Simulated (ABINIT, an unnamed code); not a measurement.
# CsHgF3 (Pm-3m): G0W0 with ABINIT, start to end, part 2 of 3

How does a plane-wave GW calculation on CsHgF3 (Pm-3m) run from the first input to the gap?

ABINIT 10.8.3; LDA and many-body steps on it, plane waves. Known limits of the many-body steps: not at the basis limit; d shell near the gap, gap tends to lie low; no spin-orbit coupling; coarse k mesh.

So far. Step 2 (Ground state): The gap is indirect, with the least direct gap 2.14 eV higher.

**3. Bands along the symmetry lines**

Level of this step: DFT, LDA, plane waves, norm-conserving pseudopotentials (ABINIT).

The cheap functional maps the bands first; the places of the edges decide which points the dearer methods must see.

Input file run.abi:

```
acell 3*1.0 Angstrom
rprim 
  4.570000000000 0.000000000000 0.000000000000
  0.000000000000 4.570000000000 0.000000000000
  0.000000000000 0.000000000000 4.570000000000
ntypat 3
znucl 55 80 9
natom 5
typat 1 2 3 3 3
xred 
  0.000000000000 0.000000000000 0.000000000000
  0.500000000000 0.500000000000 0.500000000000
  0.000000000000 0.500000000000 0.500000000000
  0.500000000000 0.000000000000 0.500000000000
  0.500000000000 0.500000000000 0.000000000000
pp_dirpath "pseudos"
pseudos "Cs.upf, Hg.upf, F.upf"
ecut 36
iscf -2
irdden 1
kptopt 0
nkpt 50
kpt 
  0.00000000 0.00000000 0.00000000
  0.00000000 0.06250000 0.00000000
  0.00000000 0.12500000 0.00000000
  0.00000000 0.18750000 0.00000000
  0.00000000 0.25000000 0.00000000
  0.00000000 0.31250000 0.00000000
  0.00000000 0.37500000 0.00000000
  0.00000000 0.43750000 0.00000000
  0.00000000 0.50000000 0.00000000
  0.06250000 0.50000000 0.00000000
  0.12500000 0.50000000 0.00000000
  0.18750000 0.50000000 0.00000000
  0.25000000 0.50000000 0.00000000
  0.31250000 0.50000000 0.00000000
  0.37500000 0.50000000 0.00000000
  0.43750000 0.50000000 0.00000000
  0.50000000 0.50000000 0.00000000
  0.43750000 0.43750000 0.00000000
  0.37500000 0.37500000 0.00000000
  0.31250000 0.31250000 0.00000000
  0.25000000 0.25000000 0.00000000
  0.18750000 0.18750000 0.00000000
  0.12500000 0.12500000 0.00000000
  0.06250000 0.06250000 0.00000000
  0.00000000 0.00000000 0.00000000
  0.06250000 0.06250000 0.06250000
  0.12500000 0.12500000 0.12500000
  0.18750000 0.18750000 0.18750000
  0.25000000 0.25000000 0.25000000
  0.31250000 0.31250000 0.31250000
  0.37500000 0.37500000 0.37500000
  0.43750000 0.43750000 0.43750000
  0.50000000 0.50000000 0.50000000
  0.43750000 0.50000000 0.43750000
  0.37500000 0.50000000 0.37500000
  0.31250000 0.50000000 0.31250000
  0.25000000 0.50000000 0.25000000
  0.18750000 0.50000000 0.18750000
  0.12500000 0.50000000 0.12500000
  0.06250000 0.50000000 0.06250000
  0.00000000 0.50000000 0.00000000
  0.50000000 0.50000000 0.50000000
  0.50000000 0.50000000 0.43750000
  0.50000000 0.50000000 0.37500000
  0.50000000 0.50000000 0.31250000
  0.50000000 0.50000000 0.25000000
  0.50000000 0.50000000 0.18750000
  0.50000000 0.50000000 0.12500000
  0.50000000 0.50000000 0.06250000
  0.50000000 0.50000000 0.00000000
istwfk *1
nband 32
nbdbuf 2
tolwfr 1e-08
nstep 40
prtwf 0
prtvol 0
indata_prefix "in"
outdata_prefix "out"
tmpdata_prefix "tmp"
```

Command:

```
$ OMP_NUM_THREADS=1 mpirun -n 4 abinit run.abi > log
```

Numbers of over 12 decimals in the logs are rounded to 6 here.

Log:

```text
.Version 10.8.3 of ABINIT. v10.8.2 released Aug 2026.

 Symmetries : space group Pm -3 m (#221); Bravais cP (primitive cubic)
[... echo of the input left out ...]
== DATASET  1 ==================================================================
-   mpi_nproc: 4, omp_nthreads: 1 (-1 if OMP is not activated)

--- !DatasetInfo
iteration_state: {dtset: 1, }
dimensions: {natom: 5, nkpt: 50, mband: 32, nsppol: 1, nspinor: 1, nspden: 1, mpw: 6704, }
cutoff_energies: {ecut:  36.0, pawecutdg:  -1.0, }
electrons: {nelect:   5.00000000E+01, charge:   0.00000000E+00, occopt:   1.00000000E+00, tsmear:   1.00000000E-02, }

 Real(R)+Recip(G) space primitive vectors, cartesian coordinates (Bohr,Bohr^-1):
 R(1)=  8.6360484  0.0000000  0.0000000  G(1)=  0.1157937  0.0000000  0.0000000
 R(2)=  0.0000000  8.6360484  0.0000000  G(2)=  0.0000000  0.1157937  0.0000000
 R(3)=  0.0000000  0.0000000  8.6360484  G(3)=  0.0000000  0.0000000  0.1157937
 Unit cell volume ucvol=  6.4408799E+02 bohr^3
 Angles (23,13,12)=  9.00000000E+01  9.00000000E+01  9.00000000E+01 degrees

 getcut: wavevector=  0.0000  0.0000  0.0000  ngfft=  48  48  48
         ecut(hartree)=     36.000   => boxcut(ratio)=   2.05783

--- Pseudopotential description ------------------------------------------------
- Cs Generated using ONCVPSP code by D. R. Hamann
- 55.00000   9.00000  201201                  znucl, zion, pspdat
12 -1012 3 -1 2328                            pspcod,pspxc,lmax,lloc,mmax
     nproj     2     2     2     2
  pspatm : epsatm=   21.68725381
         --- l  ekb(1:nproj) -->
             0    6.247599    0.778427
             1    6.343167    0.797067
             2    3.778962    0.917083
[...]
pspatm: atomic psp has been read  and splines computed

- Hg Generated using ONCVPSP code by D. R. Hamann
- 80.00000  20.00000  180309                  znucl, zion, pspdat
12 -1012 3 -1 1232                            pspcod,pspxc,lmax,lloc,mmax
     nproj     2     2     2     1
  pspatm : epsatm=   30.57019117
         --- l  ekb(1:nproj) -->
[...]
3    0.991314
 pspatm: atomic psp has been read  and splines computed

- F Generated using ONCVPSP code by D. R. Hamann
-  9.00000   7.00000  201202                  znucl, zion, pspdat
12 -1012 2 -1 824                             pspcod,pspxc,lmax,lloc,mmax
     nproj     2     2     1     0
  pspatm : epsatm=    4.94580260
         --- l  ekb(1:nproj) -->
[...]
2   -2.364936
 pspatm: atomic psp has been read  and splines computed

--------------------------------------------------------------------------------

================================================================================
 prteigrs : about to open file out_EIG
 Non-SCF case, kpt    1 (  0.00000  0.00000  0.00000), residuals and eigenvalues=
[...]
Non-SCF case, kpt   49 (  0.50000  0.50000  0.06250), residuals and eigenvalues=
[...]
4.4076E-01  4.4116E-01
 Non-SCF case, kpt   50 (  0.50000  0.50000  0.00000), residuals and eigenvalues=
[...]
8.4372E-03  8.4372E-03  1.5462E-02  1.5900E-02  1.6509E-02  1.6509E-02
  9.1291E-02  2.4179E-01  3.7687E-01  3.8819E-01  3.8819E-01  4.1998E-01
  4.3343E-01  4.3343E-01

--- !ResultsGS
iteration_state: {dtset: 1, }
comment   : Summary of ground state results
lattice_vectors:
- [  8.6360484,   0.0000000,   0.0000000, ]
- [  0.0000000,   8.6360484,   0.0000000, ]
- [  0.0000000,   0.0000000,   8.6360484, ]
lattice_lengths: [   8.63605,    8.63605,    8.63605, ]
lattice_angles: [ 90.000,  90.000,  90.000, ] # degrees, (23, 13, 12)
lattice_volume:   6.4408799E+02
convergence: {deltae:  0.000E+00, res2:  0.000E+00, residm:  9.994E-09, diffor:  0.000E+00, }
etotal    :  -2.63997381E+02
entropy   :   0.00000000E+00
fermie    :   9.12950212E-02
cartesian_stress_tensor: null
pressure_GPa: null
xred      :
- [  0.0000E+00,   0.0000E+00,   0.0000E+00, Cs]
- [  5.0000E-01,   5.0000E-01,   5.0000E-01, Hg]
- [  0.0000E+00,   5.0000E-01,   5.0000E-01,  F]
- [  5.0000E-01,   0.0000E+00,   5.0000E-01,  F]
- [  5.0000E-01,   5.0000E-01,   0.0000E+00,  F]
cartesian_forces: null
force_length_stats: {min: null, max: null, mean: null, }

 Integrated electronic density in atomic spheres:
 ------------------------------------------------
 Atom  Sphere_radius  Integrated_density
[...]
================================================================================

 ----iterations are completed or convergence reached----

 Mean square residual over all n,k,spin=   65.416E-10; max=  99.945E-10
 reduced coordinates (array xred) for    5 atoms
[...]
0.500000000000      0.000000000000      0.500000000000
       0.500000000000      0.500000000000      0.000000000000

 cartesian coordinates (angstrom) at end:
    1      0.000000     0.000000     0.000000
    2      2.285000     2.285000     2.285000
    3      0.000000     2.285000     2.285000
    4      2.285000     0.000000     2.285000
    5      2.285000     2.285000     0.000000
 length scales=  1.889726125908  1.889726125908  1.889726125908 bohr
              =  1.000000000000  1.000000000000  1.000000000000 angstroms
 prteigrs : about to open file out_EIG
 Eigenvalues (hartree) for nkpt=  50  k points:
 kpt#   1, nband= 32, wtk=  1.00000, kpt=  0.0000  0.0000  0.0000 (reduced coord)
[...]
kpt#   2, nband= 32, wtk=  1.00000, kpt=  0.0000  0.0625  0.0000 (reduced coord)
[...]
kpt#   3, nband= 32, wtk=  1.00000, kpt=  0.0000  0.1250  0.0000 (reduced coord)
[...]
kpt#  49, nband= 32, wtk=  1.00000, kpt=  0.5000  0.5000  0.0625 (reduced coord)
[...]
kpt#  50, nband= 32, wtk=  1.00000, kpt=  0.5000  0.5000  0.0000 (reduced coord)
[...]
-0.04549   -0.02266    0.00844    0.00844    0.01546    0.01590    0.01651    0.01651
   0.09129    0.24179    0.37687    0.38819    0.38819    0.41998    0.43343    0.43343

== END DATASET(S) ==============================================================
================================================================================

 -outvars: echo values of variables after computation  --------
            nband          32
             nkpt          50
          spgroup         221
 [... the other variables as echoed above ...]

 Calculation completed.
```

This step gave:

```
gap                        : 0.4449 eV
k of the valence top       : 0.5, 0.5, 0.25
k of the conduction bottom : 0, 0, 0
least direct gap           : 2.582 eV
```

The gap is 0.445 eV, as in the run before at this level.

Electronic bands along the path, in eV, zero at the top of the highest filled band:

```
    point  band 22  band 23  band 24  band 25  band 26  band 27  band 28  band 29
        Γ    -2.41    -2.14    -2.14    -2.14     0.44     6.45     6.45     7.64
  halfway    -2.39    -2.28    -2.05    -2.05     1.64     6.71     6.81     8.13
        X    -2.45    -2.03    -1.89    -1.89     3.10     6.10     7.21     8.40
  halfway    -2.24    -1.96    -1.96    -0.79     3.48     6.74     7.82     8.08
        M    -2.05    -2.04    -2.04     0.00     4.09     7.77     8.08     8.08
  halfway    -2.22    -2.21    -2.11    -1.27     2.37     6.92     7.62     8.03
        Γ    -2.41    -2.14    -2.14    -2.14     0.44     6.45     6.45     7.64
  halfway    -2.03    -2.03    -1.29    -1.29     2.90     7.42     7.42     8.03
        R    -1.68    -1.68     0.00     0.00     5.38     5.92     5.92     5.92
  halfway    -2.03    -1.83    -1.33    -0.61     3.82     6.80     7.11     8.40
        X    -2.45    -2.03    -1.89    -1.89     3.10     6.10     7.21     8.40
jump to R    -1.68    -1.68     0.00     0.00     5.38     5.92     5.92     5.92
  halfway    -1.83    -1.83    -1.06     0.00     4.42     6.69     6.69     7.40
        M    -2.05    -2.04    -2.04     0.00     4.09     7.77     8.08     8.08
```

**4. Empty states on the mesh, 2×2×2 mesh, 198 bands**

The sums over transitions need many empty states on a uniform mesh; this step solves for them.

Input file run.abi:

```
acell 3*1.0 Angstrom
rprim 
  4.570000000000 0.000000000000 0.000000000000
  0.000000000000 4.570000000000 0.000000000000
  0.000000000000 0.000000000000 4.570000000000
ntypat 3
znucl 55 80 9
natom 5
typat 1 2 3 3 3
xred 
  0.000000000000 0.000000000000 0.000000000000
  0.500000000000 0.500000000000 0.500000000000
  0.000000000000 0.500000000000 0.500000000000
  0.500000000000 0.000000000000 0.500000000000
  0.500000000000 0.500000000000 0.000000000000
pp_dirpath "pseudos"
pseudos "Cs.upf, Hg.upf, F.upf"
ecut 36
ngkpt 2 2 2
nshiftk 1
shiftk 0 0 0
kptopt 1
chksymbreak 0
iscf -2
irdden 1
istwfk *1
nband 198
nbdbuf 18
tolwfr 1e-09
nstep 60
prtvol 0
indata_prefix "in"
outdata_prefix "out"
tmpdata_prefix "tmp"
```

Log:

```text
.Version 10.8.3 of ABINIT. v10.8.2 released Aug 2026.

 Symmetries : space group Pm -3 m (#221); Bravais cP (primitive cubic)
[... echo of the input left out ...]
== DATASET  1 ==================================================================
-   mpi_nproc: 4, omp_nthreads: 1 (-1 if OMP is not activated)

--- !DatasetInfo
iteration_state: {dtset: 1, }
dimensions: {natom: 5, nkpt: 4, mband: 198, nsppol: 1, nspinor: 1, nspden: 1, mpw: 6704, }
cutoff_energies: {ecut:  36.0, pawecutdg:  -1.0, }
electrons: {nelect:   5.00000000E+01, charge:   0.00000000E+00, occopt:   1.00000000E+00, tsmear:   1.00000000E-02, }

 Real(R)+Recip(G) space primitive vectors, cartesian coordinates (Bohr,Bohr^-1):
 R(1)=  8.6360484  0.0000000  0.0000000  G(1)=  0.1157937  0.0000000  0.0000000
 R(2)=  0.0000000  8.6360484  0.0000000  G(2)=  0.0000000  0.1157937  0.0000000
 R(3)=  0.0000000  0.0000000  8.6360484  G(3)=  0.0000000  0.0000000  0.1157937
 Unit cell volume ucvol=  6.4408799E+02 bohr^3
 Angles (23,13,12)=  9.00000000E+01  9.00000000E+01  9.00000000E+01 degrees

 getcut: wavevector=  0.0000  0.0000  0.0000  ngfft=  48  48  48
         ecut(hartree)=     36.000   => boxcut(ratio)=   2.05783

--- Pseudopotential description ------------------------------------------------
- Cs Generated using ONCVPSP code by D. R. Hamann
- 55.00000   9.00000  201201                  znucl, zion, pspdat
12 -1012 3 -1 2328                            pspcod,pspxc,lmax,lloc,mmax
     nproj     2     2     2     2
  pspatm : epsatm=   21.68725381
         --- l  ekb(1:nproj) -->
             0    6.247599    0.778427
             1    6.343167    0.797067
             2    3.778962    0.917083
[...]
pspatm: atomic psp has been read  and splines computed

- Hg Generated using ONCVPSP code by D. R. Hamann
- 80.00000  20.00000  180309                  znucl, zion, pspdat
12 -1012 3 -1 1232                            pspcod,pspxc,lmax,lloc,mmax
     nproj     2     2     2     1
  pspatm : epsatm=   30.57019117
         --- l  ekb(1:nproj) -->
[...]
3    0.991314
 pspatm: atomic psp has been read  and splines computed

- F Generated using ONCVPSP code by D. R. Hamann
-  9.00000   7.00000  201202                  znucl, zion, pspdat
12 -1012 2 -1 824                             pspcod,pspxc,lmax,lloc,mmax
     nproj     2     2     1     0
  pspatm : epsatm=    4.94580260
         --- l  ekb(1:nproj) -->
[...]
2   -2.364936
 pspatm: atomic psp has been read  and splines computed

--------------------------------------------------------------------------------

================================================================================
 prteigrs : about to open file out_EIG
 Non-SCF case, kpt    1 (  0.00000  0.00000  0.00000), residuals and eigenvalues=
  5.46E-10  1.84E-10  7.98E-10  7.91E-10  1.65E-10  2.16E-10  4.11E-10  1.79E-10
  1.14E-10  1.15E-10  2.21E-10  1.86E-10  2.60E-10  2.19E-10  1.91E-10  1.77E-10
  1.61E-10  2.00E-10  2.19E-10  1.80E-10  1.49E-10  3.05E-10  1.88E-10  2.68E-10
[...]
9.00E-08  2.48E-07  5.70E-04  1.32E-03  2.10E-03  3.69E-04
 -4.0506E+00 -2.1481E+00 -2.1481E+00 -2.1481E+00 -6.8346E-01 -6.7148E-01
 -6.7148E-01 -6.0483E-01 -1.2760E-01 -1.2760E-01 -1.2760E-01 -6.9778E-02
[...]
2.8666E+00  2.8666E+00  3.0435E+00  3.0468E+00  3.0552E+00  3.0636E+00
 prteigrs : prtvol=0 or 1, do not print more k-points.

--- !ResultsGS
iteration_state: {dtset: 1, }
comment   : Summary of ground state results
lattice_vectors:
- [  8.6360484,   0.0000000,   0.0000000, ]
- [  0.0000000,   8.6360484,   0.0000000, ]
- [  0.0000000,   0.0000000,   8.6360484, ]
lattice_lengths: [   8.63605,    8.63605,    8.63605, ]
lattice_angles: [ 90.000,  90.000,  90.000, ] # degrees, (23, 13, 12)
lattice_volume:   6.4408799E+02
convergence: {deltae:  0.000E+00, res2:  0.000E+00, residm:  9.978E-10, diffor:  0.000E+00, }
etotal    :  -2.63997381E+02
entropy   :   0.00000000E+00
fermie    :   9.12950212E-02
cartesian_stress_tensor: null
pressure_GPa: null
xred      :
- [  0.0000E+00,   0.0000E+00,   0.0000E+00, Cs]
- [  5.0000E-01,   5.0000E-01,   5.0000E-01, Hg]
- [  0.0000E+00,   5.0000E-01,   5.0000E-01,  F]
- [  5.0000E-01,   0.0000E+00,   5.0000E-01,  F]
- [  5.0000E-01,   5.0000E-01,   0.0000E+00,  F]
cartesian_forces: null
force_length_stats: {min: null, max: null, mean: null, }

 Integrated electronic density in atomic spheres:
 ------------------------------------------------
 Atom  Sphere_radius  Integrated_density
[...]
================================================================================

 ----iterations are completed or convergence reached----

 Mean square residual over all n,k,spin=   42.931E-11; max=  99.781E-11
 reduced coordinates (array xred) for    5 atoms
[...]
0.500000000000      0.000000000000      0.500000000000
       0.500000000000      0.500000000000      0.000000000000

 cartesian coordinates (angstrom) at end:
    1      0.000000     0.000000     0.000000
    2      2.285000     2.285000     2.285000
    3      0.000000     2.285000     2.285000
    4      2.285000     0.000000     2.285000
    5      2.285000     2.285000     0.000000
 length scales=  1.889726125908  1.889726125908  1.889726125908 bohr
              =  1.000000000000  1.000000000000  1.000000000000 angstroms
 prteigrs : about to open file out_EIG
 Eigenvalues (hartree) for nkpt=   4  k points:
 kpt#   1, nband=198, wtk=  0.12500, kpt=  0.0000  0.0000  0.0000 (reduced coord)
[...]
2.69730    2.69730    2.69897    2.69897    2.69897    2.71728    2.81623    2.81623
   2.81623    2.83585    2.83585    2.84245    2.84245    2.85040    2.86627    2.86659
   2.86659    2.86659    3.04349    3.04684    3.05521    3.06364
 prteigrs : prtvol=0 or 1, do not print more k-points.

== END DATASET(S) ==============================================================
================================================================================

 -outvars: echo values of variables after computation  --------
            nband         198
             nkpt           4
          spgroup         221
 [... the other variables as echoed above ...]

 Calculation completed.
```

This step gave:

```
gap                                                           : 0.4452 eV
k of the valence top                                          : 0.5, 0.5, 0
k of the conduction bottom                                    : 0, 0, 0
least direct gap                                              : 2.582 eV
k points computed                                             : 4
lowest point of the top converged band, above the valence top : 70.9586 eV
```

On this mesh the gap is 0.445 eV.

**5. Screening, 2×2×2 mesh, 180 bands, screening to 176.9 eV**

The RPA dielectric matrix is built and inverted for each q.

This step: RPA screening on LDA, plane waves, norm-conserving pseudopotentials.

run.abi, as its differences from that of step 4:

```diff
@@ -23,10 +23,11 @@
 chksymbreak 0
-iscf -2
-irdden 1
 istwfk *1
-nband 198
-nbdbuf 18
-tolwfr 1e-09
-nstep 60
-prtvol 0
+occopt 1
+irdwfk 1
+optdriver 3
+nband 180
+ecuteps 6.5
+inclvkb 2
+awtr 1
+symchi 1
 indata_prefix "in"
```

Log:

```text
.Version 10.8.3 of ABINIT. v10.8.2 released Aug 2026.

 Symmetries : space group Pm -3 m (#221); Bravais cP (primitive cubic)
[... echo of the input left out ...]
== DATASET  1 ==================================================================
-   mpi_nproc: 4, omp_nthreads: 1 (-1 if OMP is not activated)

--- !DatasetInfo
iteration_state: {dtset: 1, }
dimensions: {natom: 5, nkpt: 4, mband: 180, nsppol: 1, nspinor: 1, nspden: 1, mpw: 6704, }
cutoff_energies: {ecut:  36.0, pawecutdg:  -1.0, }
electrons: {nelect:   5.00000000E+01, charge:   0.00000000E+00, occopt:   1.00000000E+00, tsmear:   1.00000000E-02, }

 SCREENING: Calculation of the susceptibility and dielectric matrices

 Based on a program developped by R.W. Godby, V. Olevano, G. Onida, and L. Reining.
 Incorporated in ABINIT by V. Olevano, G.-M. Rignanese, and M. Torrent.
.Using double precision arithmetic ; gwpc =  8

[... cell and pseudopotentials left out ...]
--------------------------------------------------------------------------------

 ==== K-mesh for the wavefunctions ====
 Number of points in the irreducible wedge :     4
[... list of points left out ...]
 Together with 48 symmetry operations and time-reversal symmetry
 yields     8 points in the full Brillouin Zone.

 ==== Q-mesh for the screening function ====
 Number of points in the irreducible wedge :     4
[... list of points left out ...]
 Together with 48 symmetry operations and time-reversal symmetry
 yields     8 points in the full Brillouin Zone.

 setmesh: FFT mesh size selected  =    36x   36x   36
          total number of points  =        46656

 vcoul_init : cutoff-mode = AUXILIARY_FUNCTION
 q-points for optical limit:   1
     1)      0.000010    0.000020    0.000030

- screening: taking advantage of time-reversal symmetry
- Maximum band index for partially occupied states nbvw = 25
- Remaining bands to be divided among processors   nbcw = 155
- Number of bands treated by each node ~38

 Number of electrons calculated from density =   50.0000; Expected =   50.0000
 average of density, n =  0.077629
 r_s =    1.4542
 omega_plasma =   26.8762 [eV]

 calculating chi0 at frequencies [eV] :
  1    0.000000E+00    0.000000E+00
  2    0.000000E+00    2.687621E+01

--------------------------------------------------------------------------------
  q-point number  1        q = ( 0.000000, 0.000000, 0.000000) [r.l.u.]
--------------------------------------------------------------------------------
[... chi0 elements left out ...]
 For q-point:  0.000010 0.000020 0.000030
  dielectric constant =   3.3526
  dielectric constant without local fields =   3.6555

  Average fulfillment of the sum rule on Im[epsilon] for q-point    1 :     65.41  [%]
[... wings left out ...]
  q-point number  2        q = ( 0.500000, 0.000000, 0.000000) [r.l.u.]
--------------------------------------------------------------------------------
[... chi0 elements left out ...]
  Average fulfillment of the sum rule on Im[epsilon] for q-point    2 :     72.81  [%]

 [... 2 further q-points ...]
```

This step gave:

| Property | Result |
| --- | --- |
| ε∞ with local fields, on this mesh, along the program's q direction | 3.353 |
| the same without local fields | 3.655 |
| plasma frequency | 26.88 eV |
| plane waves in the screening matrix | 485 |

Local fields lower ε∞ by 8 %. On a Γ-centred mesh this coarse the value itself is usually too large, while a short band sum pulls it down.

(Continued in part 3 of 3.)

[Paths, hosts, dates, memory and timing lines, banners, echoed tables and standing remarks are left out of the program output.]

[Logs are printed without paths, hosts, clocks, repeated set-up lines and the standing remarks that a program may print on its own settings, such as how far it seeks lower states.]

[Runs of the session that timed out or met a known fault of the program may be left out.]

[Hosts, paths, dates, database ids (printed as entryN), source tags and the programs' standing remarks are cut or masked in the printed files.]

[G0W0 gaps are taken among the corrected bands and points alone; a level outside them can change the order at an edge.]

[Where the unnamed code stands beside ABINIT at settings called matched, ABINIT's density can come from a denser mesh and the files from another edition; pairs whose starting gaps differed by over 0.03 eV were left out, so agreement reads better than it is.]
